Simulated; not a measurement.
**What other settings do to the phonons of BeCo (Pm-3m)**

Which inputs matter for the phonons of BeCo (Pm-3m), and which break the run?

Method: DFT PBEsol, scalar-relativistic, plane waves, PseudoDojo norm-conserving pseudopotentials.

## Step 1: The starting structure

The structure is cubic, space group Pm-3m (No. 221). Conventional cell: a = 2.568 Å, b = 2.568 Å, c = 2.568 Å, α = 90.00°, β = 90.00°, γ = 90.00°. Be has 8 Co at 2.22 Å nearest. Co has 8 Be at 2.22 Å nearest. Farther neighbours are not listed.

## Step 2: Linear response at the zone centre

The cell comes from relaxations at this level that are not shown. The zone centre comes first: it holds the modes that light can see, as far as symmetry allows. No field response is asked, since the mesh shows no gap.

input.yaml

```yaml
crystal:
  lattice:
    - [2.5675119103, 0.0, 0.0]
    - [0.0, 2.5675119103, 0.0]
    - [0.0, 0.0, 2.5675119103]
  atoms:
    - { symbol: Be, position: [0.0, 0.0, 0.0] }
    - { symbol: Co, position: [0.5, 0.5, 0.5], spin: -0.45 }
kpoints:
  mp_grid: { grid: [16, 16, 16] }
hamiltonian:
  xc: pbesol
  pseudopotentials: { kind: nc, accuracy: standard }
scf:
  occupations: { method: gaussian, width: 0.15 }
output:
  eigenvalues: true
  populations: true
magnetization:
  spin_polarized: true
phonons:
  method: dfpt
```

Command:

```bash
dft run input.yaml --threads 4 --pin off --max-ram 7168MiB --backend cpu --events-out ev --progress --plain --runs-dir out
```

Numbers of over 12 decimals in the logs are rounded to 6 here.

Log:

```text
Engine: dft, aarch64-unknown-linux-gnu
Pseudopotentials: kind: nc
Pseudopotential: Be, nc, valence charge 4, recommended cutoff 1197.300995 eV (normal), Be.nc.paw (PseudoDojo's, or run here from an input of PseudoDojo's; its table is named by hamiltonian.pseudopotentials.accuracy)
Pseudopotential: Co, nc, valence charge 17, recommended cutoff 1306.14654 eV (normal), Co.nc.paw (PseudoDojo's, or run here from an input of PseudoDojo's; its table is named by hamiltonian.pseudopotentials.accuracy)
Functional definition: PBEsol
  exchange = pbesol_x
  correlation = pbesol_c
Crystal: 2 atoms, lattice volume = 16.925 Å³
Basis set: ecut = 1306.14654 eV, 1839 PW (Γ), exchange–correlation on 64×64×64 points (8 copies of the dense FFT grid, shifted against one another)
Bands: 15, of which v1, the nominal top of the filled ones, is band 11 counted from 1 (10 counted from 0)
Symmetry: 48 space group operations
Space group: Pm-3m (ITA 221), of the structure as read, at distance tolerance 2.6e-5 Å
Magnetic group: BNS 221.92 (UNI 1594), of the structure as read, at distance tolerance 2.6e-5 Å
k-points: 165 of 4096
Non-local potential: Be, projectors of the file, l = 0: 2, l = 1: 2
Non-local potential: Co, projectors of the file, l = 0: 2, l = 1: 2, l = 2: 2
Initial density: superposition of atomic densities (chi_scale 0.1, normalization cell)
Starting moments: Σ|m| = 0.45 μB on 1 of 2 sites
Initial wavefunctions: pseudopotential atomic-orbital guess
Functional: x = pbesol(κ = 0.804, μ = 0.123457), c = pbesol(β = 0.046)
SCF 1 converged in 10 iterations: F = -4537.102029 eV  dr2 = 8.54e-12
a single point of the input's cell can leave the moments in the input for a lower state (scf.lower_state_search): this run first made a single point of its cell. This run's own SCFs start from the density of the state that the single point found, with the moments in the input. The single point stayed on the moments in the input.
k-points: 405 of 4096 (irreducible under 8 space group operations, time reversal used)
Initial density: read from a saved state, or passed on in memory by an earlier SCF of this step, an earlier step, the calling program or the single point that the run made first
Stability of the state it starts from, as read at its close in the collinear treatment: not read negative (Ritz values of 1 − χ₀K, real part plus size of imaginary part, from 0.35 to 0.39, by its mixing steps under the symmetry group of the SCF that read it); its run was given moments
Starting moments: Σ|m| = 0.45 μB on 1 of 2 sites; this step starts from the density that it was given
iter 1 solved again at ethr=4.23e-7 eV; its pass at ethr=3.10e-3 eV (dr2=8.88e-5 eV) is discarded
SCF iter   1: F=—  HF=-4537.102048 eV  |F-HF|=—  |Δ(HF+E_count)|=         —  Δρ=1.74e-6 (↑7.83e-7 ↓1.74e-6)  dr2=2.83e-10  dr2_m=7.02e-11  M=-0.391 μB ∫|m|=0.452 μB  β_m=0.30  ethr=4.23e-7  ⟨swp⟩=3.1  Hψ=100236  notcnv=0
eigensolver tolerance schedule: the retry pair's looser diagonalisation over-reported the residual by 314136.46 of it (diagonalisation noise at an unbounded share of the residual, at the tolerance the schedule requests for it); recorded, not acted on — ethr = c·dr2/N_el stays at c = 1.0e-1
preconditioner: auto → none  [metal: Δε(μ)=0.010 eV  Ē_g=10.287 eV  σ=0.150 eV  W_gap=0.04  n_scr=6 (ndim 8)  ℏωp=29.9 eV  f_vac=0.000  D(μ)=1.69/eV (n_scr^D=26)]
SCF iter   2: F=—  HF=-4537.102029 eV  |F-HF|=—  |Δ(HF+E_count)|=   1.92e-5  Δρ=7.21e-7 (↑5.15e-7 ↓7.21e-7)  dr2=1.25e-10  dr2_m=9.38e-12  M=-0.391 μB ∫|m|=0.452 μB  β_m=0.26  ethr=1.35e-12  ⟨swp⟩=4.5  Hψ=35453  notcnv=0
SCF iter   3: F=—  HF=-4537.102029 eV  |F-HF|=—  |Δ(HF+E_count)|=  2.18e-11  Δρ=4.37e-7 (↑2.41e-7 ↓4.37e-7)  dr2=1.38e-11  dr2_m=7.49e-12  M=-0.391 μB ∫|m|=0.452 μB  β_m=0.24  ethr=1.00e-12  ⟨swp⟩=1.0  Hψ=12157  notcnv=0
SCF iter   4: F=-4537.102029 eV  HF=-4537.102029 eV  |F-HF|=3.64e-12  |Δ(HF+E_count)|=  2.73e-12  Δρ=3.61e-7 (↑1.97e-7 ↓3.61e-7)  dr2=9.42e-12  dr2_m=5.33e-12  M=-0.391 μB ∫|m|=0.452 μB  ethr=1.00e-12  ⟨swp⟩=6.4  Hψ=55341  notcnv=0
SCF 2 converged in 4 iterations: F = -4537.102029 eV  dr2 = 9.42e-12
DFPT response loops at Γ: preconditioner auto → Kerker (q_TF=auto, 2.828 Å⁻¹) (partly filled bands, converged f_vac=0.000); β = 1.00, the filter's whole step (`scf.mixing.beta` (0.30) is not read by the response loops under this deck's `scf.mixing.preconditioner`; to damp them name `kerker` or `kerker_dos`, under which they read `scf.mixing.beta`, and type it under 1.00, their step now; both keys bind the ground state too); Broyden in place of MSR1
SCF converged after 4 iterations
Magnetization: -0.3911 μB (10.3044 up, 10.6956 down)
Absolute magnetization: 0.4519 μB (∫|ρ↑−ρ↓|)
Spin contamination: 0.0027 ħ² per cell (⟨S²⟩ above its minimum at these occupations)
Per-site moments (μB) at R_I (Å): [(0.018264, 0.917206), (-0.412539, 0.917206)]
Free energy (F): -4537.102029 eV
Harris-Foulkes:  -4537.102029 eV  (|F-HF|=3.64e-12)
Internal energy: -4537.082963 eV  (E = F + TS)
E sigma→0 (E₀):  -4537.092496 eV
Entropy (-TS):   -0.019065 eV (-9.533 meV/atom)
Fermi energy:    15.727284 eV
--- Per-component energies (eV) ---
  E_band       = -426.927860
  E_kinetic    = 2079.604849
  E_local      = -3480.408083  (includes V_loc(G=0)·N_el)
  E_nonlocal   = -791.469912
  E_hartree    = 1210.861409
  E_xc         = -823.147101
  E_vxc        = -656.377579  (∫ρ·V_xc dr)
  E_ewald      = -2732.524125
  E_smearing   = -0.019065  (= −TS)
  E_closure    = 0.000000  (closes the sum)
  Σ components = -4537.102029   (vs F -4537.102029, Δ=0.00e0)
--- Band table (eV; the first three rows and the last of 810) ---
  k-point 0 ↑: bands = [... 7 lower, 13.0163, 15.9599, 15.9599, 15.9599, 23.5640, 23.5640, 23.5640, 31.3129]
  k-point 1 ↑: bands = [... 7 lower, 13.0356, 15.8960, 15.8960, 15.9640, 23.1085, 23.7060, 23.7060, 31.3128]
  k-point 2 ↑: bands = [... 7 lower, 13.0908, 15.7225, 15.7225, 15.9757, 22.0336, 24.1139, 24.1139, 31.3125]
  k-point 404 ↓: bands = [... 7 lower, 11.5395, 16.2280, 16.2280, 22.5098, 22.5098, 22.5098, 23.1890, 23.1890]
--- Phonons (Γ-DFPT): 2 representative perturbations + reference, on 405 of 4096 k-points (Σ response iterations 6) ---
  k mesh reduced under 8 symmetry operations, with k and −k counted as one. Each operation leaves every solved perturbation unchanged. A smaller set is not used because it would not reduce the number of displacements times k-points to solve
  ASR residual: 1.008e-3 → 0.000e0 eV/Å²; symmetrization residual: 1.546e-6 eV/Å²
  ASR residual per site (eV/Å²): 1.42e-4 1.01e-3
  Γ frequencies (cm⁻¹): 0.00 0.00 0.00 542.58 542.58 542.58
  non-analytic LO–TO correction: not included (Born effective charges unavailable; polar crystals: no LO–TO splitting at Γ)
--- Löwdin populations: 2 sites ---
  site symbol       q [e]    m [muB]
     0     Be      3.0524     0.0049
     1     Co     17.2138    -0.4201
  spilling = 0.034944 (of n_electrons = 21.000000)
```

Elapsed: 57 s, on 4 threads of Arm Neoverse V2, shared host; peak memory 1.8 GiB; 3.7 min of CPU time.

Numbers from this step:

| Item | Value |
| --- | --- |
| magnetization | -0.3911 μB |
| absolute magnetization | 0.4519 μB |
| site moments | 0.01826, -0.4125 μB |
| volume per atom | 8.463 Å³ |
| gap on the k-mesh | 0 eV |
| sum-rule residual before enforcement | 0.001008 eV/Å² |
| point group | m-3m |
| highest optical mode at the zone centre (no LO-TO term) | 542.6 cm⁻¹ |
| lowest optical zone-centre mode | 542.6 cm⁻¹ |

Patterns of degenerate modes are one choice out of their space. Modes at Γ, with each element's share of the kinetic energy:

| mode | frequency (cm⁻¹) | symmetry | Be % | Co % |
| --- | --- | --- | --- | --- |
| 1 | 0.0 | acoustic | 13 | 87 |
| 2 | 0.0 | acoustic | 13 | 87 |
| 3 | 0.0 | acoustic | 13 | 87 |
| 4 | 542.6 | T1u | 87 | 13 |
| 5 | 542.6 | T1u | 87 | 13 |
| 6 | 542.6 | T1u | 87 | 13 |

Displacements in mode 5 (542.6 cm⁻¹), the largest set to 1:
```
Be1  0.00  1.00 -0.20
Co2  0.00 -0.15  0.03
```

Before it was imposed, the acoustic sum rule was missed by 0.0010 eV/Å². Small misses are needed for a sound result but don't prove that mesh and cutoff are converged. The lowest optical mode is real, 543 cm⁻¹.

## Step 3: The dispersion

Stability and thermal properties need the whole zone. Linear response on a 2×2×2 q mesh gives force constants as far as a supercell of that size would.

Edit input.yaml of step 2 so:

```diff
@@ -22 +22,8 @@
   method: dfpt
+  qmesh: [2, 2, 2]
+  temperatures: { t_max: 1000, t_step: 50 }
+  qpath:
+    path:
+      - [[0.0, 0.0, 0.0], [0.0, 0.5, 0.0], [0.5, 0.5, 0.0], [0.0, 0.0, 0.0], [0.5, 0.5, 0.5], [0.0, 0.5, 0.0]]
+      - [[0.5, 0.5, 0.5], [0.5, 0.5, 0.0]]
+    npoints: 10
```

Log:

```text
[...]
Crystal: 2 atoms, lattice volume = 16.925 Å³
Basis set: ecut = 1306.14654 eV, 1839 PW (Γ), exchange–correlation on 64×64×64 points (8 copies of the dense FFT grid, shifted against one another)
Bands: 15, of which v1, the nominal top of the filled ones, is band 11 counted from 1 (10 counted from 0)
Symmetry: 48 space group operations
[...]
k-points: 165 of 4096
[...]
Starting moments: Σ|m| = 0.45 μB on 1 of 2 sites
[...]
SCF 1 converged in 10 iterations: F = -4537.102029 eV  dr2 = 8.54e-12
[...]
SCF iter   5: F=-4537.102029 eV  HF=-4537.102029 eV  |F-HF|=1.82e-12  |Δ(HF+E_count)|=  9.09e-13  Δρ=1.11e-7 (↑7.21e-8 ↓1.11e-7)  dr2=1.35e-12  dr2_m=2.46e-13  M=-0.391 μB ∫|m|=0.452 μB  ethr=1.00e-12  ⟨swp⟩=5.2  Hψ=18836  notcnv=0
SCF 2 converged in 5 iterations: F = -4537.102029 eV  dr2 = 1.35e-12
[...]
SCF iter   4: F=-4537.102029 eV  HF=-4537.102029 eV  |F-HF|=6.37e-12  |Δ(HF+E_count)|=  1.82e-12  Δρ=2.99e-7 (↑1.55e-7 ↓2.99e-7)  dr2=8.84e-12  dr2_m=1.73e-12  M=-0.391 μB ∫|m|=0.452 μB  ethr=1.00e-12  ⟨swp⟩=3.5  Hψ=13449  notcnv=0
SCF 3 converged in 4 iterations: F = -4537.102029 eV  dr2 = 8.84e-12
phonons: the bands overlap, so this run is a metal and interpolates without the dipole-dipole term. If the crystal is really an insulator or semiconductor, its LO-TO splitting is missing
NSCF: frozen V_eff on 165 k-points
WARN: eigensolver did not converge (σ=↑ k=82): 1 band(s) unlocked after 20 sweeps at ethr=1.04e-12 eV (storage-precision floor; scheduled 1.00e-12 eV) (lowest unlocked band 14, counted from 0; max residual 4.17e-6 eV among the unlocked bands, 4.17e-6 eV over every band; other slots of this pass that fall short are told together in one closing line; warning suppressed until the next SCF loop or pass starts)
WARN: eigensolver did not converge in 5 slots of this pass, the one above among them; of largest residual over every band (σ=↓ k=83): 1 band(s) unlocked (lowest unlocked band 14, counted from 0; max residual 3.65e-5 eV among the unlocked bands, 3.65e-5 eV over every band); of lowest unlocked band (σ=↑ k=82): band 14
[...]
DFPT response loops at q = (0, 0, 0) (fractional): preconditioner auto → Kerker (q_TF=auto, 2.828 Å⁻¹) (partly filled bands, converged f_vac=0.000); β = 1.00, the filter's whole step (`scf.mixing.beta` (0.30) is not read by the response loops under this deck's `scf.mixing.preconditioner`; to damp them name `kerker` or `kerker_dos`, under which they read `scf.mixing.beta`, and type it under 1.00, their step now; both keys bind the ground state too); Broyden in place of MSR1
[...]
SCF converged after 5 iterations
Magnetization: -0.3911 μB (10.3044 up, 10.6956 down)
Absolute magnetization: 0.4519 μB (∫|ρ↑−ρ↓|)
[...]
Per-site moments (μB) at R_I (Å): [(0.018265, 0.917206), (-0.412539, 0.917206)]
Free energy (F): -4537.102029 eV
[...]
Internal energy: -4537.082963 eV  (E = F + TS)
E sigma→0 (E₀):  -4537.092496 eV
Entropy (-TS):   -0.019065 eV (-9.533 meV/atom)
Fermi energy:    15.727284 eV
[...]
--- Band table (eV; the first three rows and the last of 330) ---
  k-point 0 ↑: bands = [... 7 lower, 13.0163, 15.9599, 15.9599, 15.9599, 23.5640, 23.5640, 23.5640, 31.3129]
  k-point 1 ↑: bands = [... 7 lower, 13.0356, 15.8960, 15.8960, 15.9640, 23.1085, 23.7060, 23.7060, 31.3128]
  k-point 2 ↑: bands = [... 7 lower, 13.0908, 15.7225, 15.7225, 15.9757, 22.0336, 24.1139, 24.1139, 31.3125]
  k-point 164 ↓: bands = [... 7 lower, 11.5395, 16.2280, 16.2280, 22.5098, 22.5098, 22.5098, 23.1890, 23.1890]
--- Phonons (Γ-DFPT): 2 representative perturbations + reference (Σ response iterations 6) ---
  ASR residual: 2.705e-4 → 0.000e0 eV/Å²; symmetrization residual: 4.291e-7 eV/Å²
  ASR residual per site (eV/Å²): 5.08e-5 2.71e-4
  Γ frequencies (cm⁻¹): 0.00 0.00 0.00 542.58 542.58 542.58
--- Phonons (arbitrary-q DFPT): 4 irreducible q on the 2×2×2 mesh ---
  q = [0.0000, 0.0000, 0.0000] (star 1, of the zone-centre solve; hermiticity 1.01e-7, symmetrization 5.04e-15): -0.00 0.00 0.00 542.58 542.58 542.58
  q = [0.0000, 0.0000, -0.5000] (star 3, 4 solved perturbations in 2268 linear systems a pass and spin channel, the states on 729 of 4096 k-point pairs; hermiticity 4.34e-13, symmetrization 7.00e-13, the responses' own estimated error 3.9e-5 eV/Å²): 213.47 213.47 264.46 466.42 531.68 531.68
[...]
q = [-0.5000, -0.5000, -0.5000] (star 1, 2 solved perturbations on 405 of 4096 k-point pairs; hermiticity 1.68e-12, symmetrization 1.81e-12, the responses' own estimated error 3.8e-5 eV/Å²): 264.17 264.17 264.17 533.78 533.78 533.78
  sum rule: each row above includes the acoustic sum rule's correction from the zone centre's row sums; it moved no ω² by more than (1.24 cm⁻¹)²
  mesh force constants: q→R imaginary residual 2.26e-17; ASR residual 2.705e-4 → 0.000e0 eV/Å²; symmetrization residual 1.954e-14 eV/Å²
  interpolated dispersion: 62 rows × 6 modes
  density of states and harmonic sums: on the 24×24×24 q-mesh, interpolated from the force constants of a 2×2×2 supercell (no non-analytic term)
  largest difference from the sums on the solved wave vectors: F 5.45e-2 eV, S 8.68e-5 and C_V 3.23e-5 eV/K
  zero-point energy: 0.133809 eV/cell   skipped modes (ω ≤ 0): 3   left out of the sums: 3.62e-5 of the cell's modes: C_V's classical limit lies that fraction below 3 k_B per atom; for a crystal, a wire or a layer, F and S can be off by more, and a phonons.interpolated_qmesh denser along its periods is the remedy for the sampling
--- Löwdin populations: 2 sites ---
  site symbol       q [e]    m [muB]
     0     Be      3.0524     0.0049
     1     Co     17.2138    -0.4201
  spilling = 0.034944 (of n_electrons = 21.000000)
```

Run time: 3.9 min. Hardware: 4 threads; peak memory 3.7 GiB.

Numbers from this step:

```
sum-rule residual before enforcement                       : 2.71e-4 eV/Å²
lowest frequency on the path                               : 0 cm⁻¹
highest frequency on the path or at a solved wavevector    : 543.1 cm⁻¹
mean frequency                                             : 359.8 cm⁻¹
lowest mode on the q mesh (acoustic modes at Γ apart)      : 124.4 cm⁻¹
edges of the widest gap between branches, on path and mesh : 264.5, 466.4 cm⁻¹
```

Frequencies (cm⁻¹) solved at each irreducible wavevector; negative means imaginary. Frequencies by wavevector, by row:

| q in reciprocal lattice units | star | mode 1 | mode 2 | mode 3 | mode 4 | mode 5 | mode 6 |
| --- | --- | --- | --- | --- | --- | --- | --- |
| 0 0 0 | 1 | 0 | 0 | 0 | 542.6 | 542.6 | 542.6 |
| 0 0 -0.5 | 3 | 213.5 | 213.5 | 264.5 | 466.4 | 531.7 | 531.7 |
| 0 -0.5 -0.5 | 3 | 124.4 | 124.4 | 243.9 | 509.8 | 541.2 | 541.2 |
| -0.5 -0.5 -0.5 | 1 | 264.2 | 264.2 | 264.2 | 533.8 | 533.8 | 533.8 |

Symmetry leaves 4 wavevectors to solve. The lowest mode among them, the acoustic zeros apart, lies at q = (0, -0.5, -0.5) and is real, 124 cm⁻¹.

## Step 4: Test: Raman by displacements

The change under test: Raman by displacements. Against the base run the input also has a cap on SCF iterations.

input.yaml, the sections that differ from step 3:

```yaml
scf:
  occupations: { method: gaussian, width: 0.15 }
  max_iter: 60
phonons:
  method: fd
  supercell: [1, 1, 1]
  raman: true
# crystal, kpoints, hamiltonian, output, magnetization: as in step 3
```

Log:

```text
Error: invalid value for `phonons.raman`: set with method: fd — Raman tensors are formed of the response to a field inside a basis, which finite displacements do not solve; remove raman or use method: dfpt
```

Elapsed: 0.01 s, on 4 threads; peak memory 0.24 GiB.

The input was rejected at the start.

The program's message: “Error: invalid value for `phonons.raman`: set with method: fd — Raman tensors are formed of the response to a field inside a basis, which finite displacements do not solve; remove raman or use method: …”

The fault put into the input: Raman tensors asked of finite displacements.

(Continued in part 2 of 2.)

[Logs are printed without paths, hosts, clocks, repeated set-up lines and the standing remarks that a program may print on its own settings, such as how far it seeks lower states.]

[Hosts, paths, dates, database ids (printed as entryN), source tags and the programs' standing remarks are cut or masked in the printed files.]
